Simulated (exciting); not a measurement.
# N K-edge absorption of BN, all-electron BSE, part 3 of 3

How far do the exchange and direct terms reshape the N K edge of BN?

exciting sodium; X-ray absorption, core-level Bethe-Salpeter equation, exchange and statically screened direct term, Tamm-Dancoff, all-electron LAPW+lo PBE.

So far. Step 5 (Independent particles): Maxima (height): 3.5 eV (0.25), 5.6 eV (0.48), 7.6 eV (0.78), 8.4 eV (0.77) and 10.8 eV (1.00). Against the singlet run the r.m.s. difference is 88 %. Moving the earlier curve by +5.3 eV leaves 32 %. The highest maximum lies at 10.8 eV (1.00), against 3.7 eV (1.00). Step 6 (Exchange alone): Maxima (height): 3.5 eV (0.23), 5.6 eV (0.45), 8.4 eV (0.74) and 10.9 eV (1.05). The spectrum differs from the independent-particle run by 6 % r.m.s.

The database entry behind the starting cell has ideal inner coordinates that were not refined, so it need not match the best structure at ambient conditions.

## (7) Broadening (continued)

The spectrum differs from the singlet run by 20 % r.m.s. The highest maximum lies at 3.5 eV (0.71), against 3.7 eV (1.00). Only the width of each line changes; the area stays. A table step wider than the lines misses their tops.

```
E (eV)  first run  this run
  -9.0       0.01      0.02
  -8.0       0.01      0.03
  -7.0       0.01      0.03
  -6.0       0.01      0.04
  -5.0       0.02      0.05
  -4.0       0.02      0.07
  -3.0       0.04      0.10
  -2.0       0.06      0.15
  -1.0       0.15      0.27
   0.0       0.58      0.46
   1.0       0.79      0.61
   2.0       0.83      0.67
   3.0       0.76      0.70
   4.0       0.91      0.69
   5.0       0.64      0.62
   6.0       0.72      0.56
   7.0       0.43      0.46
   8.0       0.37      0.38
   9.0       0.34      0.32
  10.0       0.23      0.25
  11.0       0.13      0.19
  12.0       0.12      0.17
  13.0       0.20      0.17
```

## (8) Coarser mesh

Changed against the first singlet run: k mesh from 6×6×3 to 4×4×2.

The input, input.xml:

```
<input>
  <title>BN</title>
  <structure speciespath="." autormt="false" epslat="1.0e-5">
    <crystal>
      <basevect>4.7923454512 0.0000000000 0.0000000000</basevect>
      <basevect>-2.3961727256 4.1502929044 0.0000000000</basevect>
      <basevect>0.0000000000 0.0000000000 7.9349599958</basevect>
    </crystal>
    <species speciesfile="N.xml" rmt="1.426">
      <atom coord="0.3333333333 0.6666666667 0.8750000000"/>
      <atom coord="0.6666666667 0.3333333333 0.3750000000"/>
    </species>
    <species speciesfile="B.xml" rmt="1.426">
      <atom coord="0.3333333333 0.6666666667 0.5000000000"/>
      <atom coord="0.6666666667 0.3333333333 0.0000000000"/>
    </species>
  </structure>
  <groundstate do="skip" xctype="GGA_PBE" ngridk="7 7 4" rgkmax="7" gmaxvr="14" nempty="8" swidth="0.001" maxscl="100" epsengy="1e-5"/>
  <xs xstype="BSE" ngridk="4 4 2" ngridq="4 4 2" vkloff="0.097 0.273 0.493" rgkmax="7" nempty="16" gqmax="3" lmaxapwwf="5" lmaxemat="2" broad="0.01654" tevout="true">
    <energywindow intv="13.557 15.174" points="439"/>
    <screening screentype="full" nempty="30"/>
    <BSE xas="true" xasspecies="1" xasatom="1" xasedge="K" bsetype="singlet" nstlxas="1 12"/>
    <qpointset>
      <qpoint>0 0 0</qpoint>
    </qpointset>
    <plan>
      <doonly task="xsgeneigvec"/>
      <doonly task="writepmatxs"/>
      <doonly task="scrgeneigvec"/>
      <doonly task="scrwritepmat"/>
      <doonly task="screen"/>
      <doonly task="scrcoulint"/>
      <doonly task="exccoulint"/>
    </plan>
  </xs>
</input>
```

The input, input.xml for the last start (plan only):

```
  <plan>
    <doonly task="bse"/>
  </plan>
```

On the command line:

```bash
$ OMP_NUM_THREADS=1 mpirun -n 2 exciting
$ OMP_NUM_THREADS=2 exciting
```

Numbers of over 12 decimals in the logs are rounded to 6 here.

Output:

```text
| EXCITING SODIUM started for task xsgeneigvec ( 301)                          =
One-shot GS runs for BSE calculations
One-shot GS runs for k+qmt/2 grids
Info(xsgeneigvec): Generating eigenvectors for Q-point      1
Info(xsgeneigvec): Generation of eigenvectors finished
| EXCITING SODIUM started for task writepmatxs ( 320)                          =
Info(writepmatxs): Momentum matrix elements finished
| EXCITING SODIUM started for task scrgeneigvec ( 401)                         =
One-shot GS runs for BSE calculations
One-shot GS runs for k+qmt/2 grids
[...]
Info(setup_bse_block): Setting up RR part of hamiltonian
Info(setup_bse_block): Singlet spin state
Info(bse): Diagonalizing RR Hamiltonian (TDA)
Info(bse): Invoking Lapack routine ZHEEVR
       768 eigen solutions found in the interval:
         i1=       1 i2=     768
Info(bse): Writing excition energies and oscillator strengths to text file.
Info(makespectrum_dist): Making spectrum using formula for coupling with time reversed AR basis.
Info(makespectrum_dist): Using formalism for vanishing momentum transfer.
Info(writederived): Writing quantities derived from the macroscopic dielectric function.
Info(bselauncher): Spectrum finished for iqmt=  1
Info(bselauncher): All done for BSE type singlet
```

It took 3.3 min on 2 MPI ranks of Intel Xeon at 2.50GHz (Skylake/Cascade Lake), shared host.

These settings are cheaper. The spectrum differs from the singlet run by 13 % r.m.s. The highest maximum lies at 3.5 eV (0.96), against 3.7 eV (1.00). The first bright state moves from -0.31 to -0.22 eV. The lowest bare transition of this run lies at 1.15 eV, against 0.49. A coarse mesh samples few band energies, and it inflates the long-range part of the attraction.

```
E (eV)  first run  this run
  -4.0       0.02      0.02
  -3.0       0.04      0.04
  -2.0       0.06      0.06
  -1.0       0.15      0.14
   0.0       0.58      0.69
   1.0       0.79      0.67
   2.0       0.83      0.76
   3.0       0.76      0.85
   4.0       0.91      0.86
   5.0       0.64      0.70
   6.0       0.72      0.54
   7.0       0.43      0.52
   8.0       0.37      0.45
   9.0       0.34      0.30
  10.0       0.23      0.21
  11.0       0.13      0.15
  12.0       0.12      0.16
  13.0       0.20      0.21
```

## (9) From independent particles to the full kernel

```
  level  curve passes 0.15 (eV)  highest maximum (eV)  its height
     IP                     1.5                  10.8        1.00
    RPA                     1.6                  10.9        1.05
singlet                    -1.0                   3.7        1.00
```

```
E (eV)    IP   RPA  singlet
  -4.0  0.01  0.01     0.02
  -3.0  0.01  0.01     0.04
  -2.0  0.01  0.01     0.06
  -1.0  0.02  0.02     0.15
   0.0  0.04  0.03     0.58
   1.0  0.10  0.09     0.79
   2.0  0.18  0.17     0.83
   3.0  0.23  0.21     0.76
   4.0  0.23  0.22     0.91
   5.0  0.40  0.37     0.64
   6.0  0.44  0.41     0.72
   7.0  0.57  0.52     0.43
   8.0  0.76  0.72     0.37
   9.0  0.67  0.65     0.34
  10.0  0.87  0.86     0.23
  11.0  0.99  1.05     0.13
  12.0  0.45  0.51     0.12
  13.0  0.23  0.25     0.20
```

## (10) Outcome

| Item | Value |
| --- | --- |
| absorber and edge | N K, atom 1 |
| surroundings | 4 B at 1.56 Å (tetrahedral, site symmetry 3m) |
| first bright state | -0.31 eV from the Kohn–Sham onset, on this mesh |
| highest maximum | 3.7 eV |
| cost of the BSE run | 21 min on 2 MPI ranks of Intel Xeon at 2.50GHz (Skylake/Cascade Lake), shared host; the last task ran on as many threads |

In words: Is a core exciton bound? Undecided on this mesh: the first bright state (over 5 % of the brightest) lies at -0.31 eV from the Kohn–Sham onset and at -0.79 eV from the lowest bare transition of its own mesh. Changing the half width (eV) from 0.45 to 1.35 alters the spectrum by 20 % r.m.s. Exchange alone changes the independent-particle spectrum by 6 % r.m.s. A mesh of 108 points doesn't converge binding energies. The kernel cutoff is low for a compact core orbital, so the effect of exchange is a lower bound. The zero comes from the unshifted 7×7×4 ground-state mesh; it is exact only where the band minimum lies on that mesh. The Kohn–Sham onset, 381 eV, is no photon energy: the scale needs a rigid shift. Bands and screening come from semilocal DFT, whose small gap overscreens. Vibrations and energy-dependent lifetimes are left out. The structure is a published determination, not relaxed.

[Banner, clock and machine lines of the logs are left out without a mark of their own.]

[Logs are printed without paths, hosts, clocks, repeated set-up lines and the standing remarks that a program may print on its own settings, such as how far it seeks lower states.]

[Hosts, paths, dates, database ids (printed as entryN), source tags and the programs' standing remarks are cut or masked in the printed files.]
